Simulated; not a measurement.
# Collinear magnetic orders of EuAsPt, part 2 of 2

Does EuAsPt prefer parallel or opposed moments?

Plane-wave spin-polarised DFT; first run at PBE with U = 6 eV on Eu f; each input names its own settings.

So far. Step 3 (Run 2 (antiferro +−)): The run ends antiferromagnetic, with moments up to 6.90 μB, 0.101 meV an atom below the first run in free energy. Step 4 (Start 3: antiferro q=(1/2,1/2,1/2) +−+−): The run ends antiferromagnetic, with moments up to 6.90 μB.

### 5. Order 4, typed as antiferro q=(0,1/2,0) +−+−

Level of this step: PBE with U = 6 eV on Eu f; plane-wave spin-polarised DFT, collinear, PAW, self-consistent single point; PAW set soft_1.

A self-consistent run from these starting moments shows which magnetic state they lead to.

This order needs a doubled cell of 12 atoms.

This run holds the same structure in another cell (a 16.100 → 8.050 Å, b 14.946 → 16.100 Å, c 4.232 → 8.050 Å, α 90.0 → 149.5°, β 74.8 → 149.5°, γ 21.8 → 43.6°).

input.yaml reads:

```yaml
crystal:
  lattice:
    - [-2.1158131556, 2.1158131556, 7.4732050028]
    - [4.2316263112, -4.2316263112, 14.9464100056]
    - [2.1158131556, 2.1158131556, -7.4732050028]
  atoms:
    - { symbol: Eu, position: [0.74953758, 0.37476879, 0.0], spin: 7.0 }
    - { symbol: Eu, position: [0.74953758, 0.87476879, 0.0], spin: -7.0 }
    - { symbol: Eu, position: [0.49953758, 0.49976879, 0.5], spin: 7.0 }
    - { symbol: Eu, position: [0.49953758, 0.99976879, 0.5], spin: -7.0 }
    - { symbol: As, position: [0.33150603, 0.165753015, 0.0] }
    - { symbol: As, position: [0.33150603, 0.665753015, 0.0] }
    - { symbol: As, position: [0.08150603, 0.290753015, 0.5] }
    - { symbol: As, position: [0.08150603, 0.790753015, 0.5] }
    - { symbol: Pt, position: [0.91603045, 0.208015225, 0.5] }
    - { symbol: Pt, position: [0.91603045, 0.708015225, 0.5] }
    - { symbol: Pt, position: [0.16603045, 0.083015225, 0.0] }
    - { symbol: Pt, position: [0.16603045, 0.583015225, 0.0] }
magnetization:
  spin_polarized: true
kpoints:
  mp_grid: { grid: [10, 5, 10] }
hamiltonian:
  xc: pbe
  hubbard:
    sites: [{ species: Eu, l: f, u_eff: 6.0 }]
    projectors: ortho-atomic
  pseudopotentials: { kind: paw, paw: { folder: soft_1 } }
scf:
  occupations: { method: fermi_dirac, width: 0.05 }
  lower_state_search: "off"
checkpoint:
  write: ground.run
  compress: false
  write_wavefunctions: false
  write_every: 100000
```

The run is started by

```
$ dft run input.yaml --threads 8 --pin off --max-ram 15360MiB --backend cpu --events-out ev --progress --plain --runs-dir out
```

Numbers of over 12 decimals in the logs are rounded to 6 here.

Log:

```text
[...]
Crystal: 12 atoms, lattice volume = 267.640 Å³
Basis set: ecut = 420 eV, 5215 PW (Γ), FFT grids on a1+a3, a2+2a3, a3
Bands: 137, of which v1, the nominal top of the filled ones, is band 100 counted from 1 (99 counted from 0)
Symmetry: 2 space group operations
[...]
k-points: 141 of 500 (time reversal used)
[...]
Free energy (F): -104602.397691 eV
[...]
Internal energy: -104602.360589 eV  (E = F + TS)
E sigma→0 (E₀):  -104602.379140 eV
Entropy (-TS):   -0.037102 eV (-3.092 meV/atom)
Fermi energy:    13.933449 eV
[...]
Occupation matrices written to <dir>
[key lines of the parts left out:]
SCF converged after 15 iterations
Magnetization: 0.0000 μB (100.0000 up, 100.0000 down)
```

It took 2.1 min on 8 threads of Intel Xeon at 2.70GHz, shared host; peak memory 7.2 GiB; 16 min of CPU time.

The run ends antiferromagnetic, with moments up to 6.90 μB, 0.457 meV an atom below the first run in free energy.

### 6. Run 5 (antiferro q=(0,1/2,0) +−−+)

The cell is doubled to 12 atoms to hold this order.

Edit input.yaml of step 5 so:

```diff
@@ -8,4 +8,4 @@
     - { symbol: Eu, position: [0.74953758, 0.87476879, 0.0], spin: -7.0 }
-    - { symbol: Eu, position: [0.49953758, 0.49976879, 0.5], spin: 7.0 }
-    - { symbol: Eu, position: [0.49953758, 0.99976879, 0.5], spin: -7.0 }
+    - { symbol: Eu, position: [0.49953758, 0.49976879, 0.5], spin: -7.0 }
+    - { symbol: Eu, position: [0.49953758, 0.99976879, 0.5], spin: 7.0 }
     - { symbol: As, position: [0.33150603, 0.165753015, 0.0] }
```

Log:

```text
[...]
Crystal: 12 atoms, lattice volume = 267.640 Å³
Basis set: ecut = 420 eV, 5215 PW (Γ), FFT grids on a1+a3, a2+2a3, a3
Bands: 137, of which v1, the nominal top of the filled ones, is band 100 counted from 1 (99 counted from 0)
Symmetry: 2 space group operations
[...]
k-points: 141 of 500 (time reversal used)
[...]
Free energy (F): -104602.399207 eV
[...]
Internal energy: -104602.361865 eV  (E = F + TS)
E sigma→0 (E₀):  -104602.380536 eV
Entropy (-TS):   -0.037342 eV (-3.112 meV/atom)
Fermi energy:    13.931633 eV
[...]
Occupation matrices written to <dir>
[key lines of the parts left out:]
SCF converged after 15 iterations
Magnetization: 0.0000 μB (100.0000 up, 100.0000 down)
```

Wall time 1.9 min (8 threads); peak memory 7.2 GiB.

The run ends antiferromagnetic, with moments up to 6.90 μB, 0.583 meV an atom below the first run in free energy.

### 7. Start 6: antiferro q=(0,0,1/2) +−+−

The cell is doubled to 12 atoms to hold this order.

This run holds the same structure in another cell (b 16.100 → 8.050 Å, c 8.050 → 16.100 Å).

input.yaml, the sections that differ from step 6:

```yaml
crystal:
  lattice:
    - [-2.1158131556, 2.1158131556, 7.4732050028]
    - [2.1158131556, -2.1158131556, 7.4732050028]
    - [4.2316263112, 4.2316263112, -14.9464100056]
  atoms:
    - { symbol: Eu, position: [0.74953758, 0.74953758, 0.0], spin: 7.0 }
    - { symbol: Eu, position: [0.74953758, 0.74953758, 0.5], spin: -7.0 }
    - { symbol: Eu, position: [0.49953758, 0.99953758, 0.25], spin: 7.0 }
    - { symbol: Eu, position: [0.49953758, 0.99953758, 0.75], spin: -7.0 }
    - { symbol: As, position: [0.33150603, 0.33150603, 0.0] }
    - { symbol: As, position: [0.33150603, 0.33150603, 0.5] }
    - { symbol: As, position: [0.08150603, 0.58150603, 0.25] }
    - { symbol: As, position: [0.08150603, 0.58150603, 0.75] }
    - { symbol: Pt, position: [0.91603045, 0.41603045, 0.25] }
    - { symbol: Pt, position: [0.91603045, 0.41603045, 0.75] }
    - { symbol: Pt, position: [0.16603045, 0.16603045, 0.0] }
    - { symbol: Pt, position: [0.16603045, 0.16603045, 0.5] }
kpoints:
  mp_grid: { grid: [10, 10, 5] }
# magnetization, hamiltonian, scf, checkpoint: as in step 6
```

Log:

```text
[...]
Crystal: 12 atoms, lattice volume = 267.640 Å³
Basis set: ecut = 420 eV, 5195 PW (Γ)
Bands: 137, of which v1, the nominal top of the filled ones, is band 100 counted from 1 (99 counted from 0)
Symmetry: 2 space group operations
[...]
k-points: 156 of 500 (time reversal used)
[...]
Starting moments: Σ|m| = 28 μB on 4 of 12 sites
[...]
Free energy (F): -104602.394872 eV
[...]
Internal energy: -104602.357488 eV  (E = F + TS)
E sigma→0 (E₀):  -104602.376180 eV
Entropy (-TS):   -0.037383 eV (-3.115 meV/atom)
Fermi energy:    13.935321 eV
[...]
Occupation matrices written to <dir>
[key lines of the parts left out:]
SCF converged after 15 iterations
Magnetization: 0.0000 μB (100.0000 up, 100.0000 down)
```

Elapsed: 2.5 min, on 8 threads; peak memory 8 GiB; 18 min of CPU time.

The run ends antiferromagnetic, with moments up to 6.90 μB, 0.222 meV an atom below the first run in free energy.

### 8. Ranking

Lowest of the starts tried; no proof of the ground state. Ranking, by row:

| typed order | final state | order kept | energy over the lowest (meV an atom) | energy (meV a magnetic atom) | largest moment (μB) | net moment (μB a cell) | atoms |
| --- | --- | --- | --- | --- | --- | --- | --- |
| antiferro q=(0,1/2,0) +--+ | antiferromagnetic | yes | 0 | 0 | 6.902 | 0 | 12 |
| antiferro q=(0,1/2,0) +-+- | antiferromagnetic | yes | 0.126 | 0.379 | 6.903 | 0 | 12 |
| antiferro q=(0,0,1/2) +-+- | antiferromagnetic | yes | 0.361 | 1.084 | 6.901 | 0 | 12 |
| antiferro +- | antiferromagnetic | yes | 0.482 | 1.446 | 6.9 | 0 | 6 |
| antiferro q=(1/2,1/2,1/2) +-+- | antiferromagnetic | yes | 0.541 | 1.623 | 6.899 | 0 | 12 |
| ferro ++ | ferromagnetic | yes | 0.583 | 1.749 | 6.897 | 13.98 | 6 |

### 9. Summary of results

```json
{
 "lowest state found": "antiferromagnetic (typed antiferro q=(0,1/2,0) +−−+)",
 "largest site moment in that state": "6.90 μB",
 "net moment a cell in that state": "0 μB",
 "next state": "antiferromagnetic, 0.379 meV a magnetic atom higher"
}
```

Of the runs that finished, the antiferromagnetic state from the start «antiferro q=(0,1/2,0) +−−+» lies lowest, with moments up to 6.90 μB, 0.38 meV a magnetic atom below the next, another antiferromagnetic state. The two lowest states lie so close that the mesh, the functional or spin–orbit coupling could swap them. The moments on Eu change by no more than 1 % between the orders, so they keep their size.

What this leaves open: Only free energies at a smearing of 0.05 eV are compared; with states at the Fermi level the differences shift at zero width. Only the starts of this study were tried; further patterns, canted and longer-period orders are not in the ranking. Computed site moments are spin alone, and a bulk measurement is set against the net moment of the parallel state; measured ones hold the orbital part as well. The cell is a computed entry of a database, at its computed volume; whether it is the phase that this substance takes at low temperature was not checked, so the results belong to this structure alone. The program's own search for lower states was off in the run that this rests on. The 4f shell is half filled, so it carries no orbital moment to first order.

Computed beside measured:

```
                                     quantity  measured  PBE with U = 6 eV on Eu f
moment (net of the parallel state, a Eu) (μB)         7              6.99 (-0.1 %)
```

Measured values from arxiv:2111.03879 (2021).

Verdict: The moment is off by -0.1 %. No cell relaxation is part of this session.

[Logs and program files are shortened in this print: banners, set-up blocks, solver, clock and traceback lines can be left out without a mark of their own.]

[Logs are printed without paths, hosts, clocks, repeated set-up lines and the standing remarks that a program may print on its own settings, such as how far it seeks lower states.]

[Hosts, paths, dates, database ids (printed as entryN), source tags and the programs' standing remarks are cut or masked in the printed files.]

[Where a cell is said to come from a database of computed structures, the database is the Materials Project.]
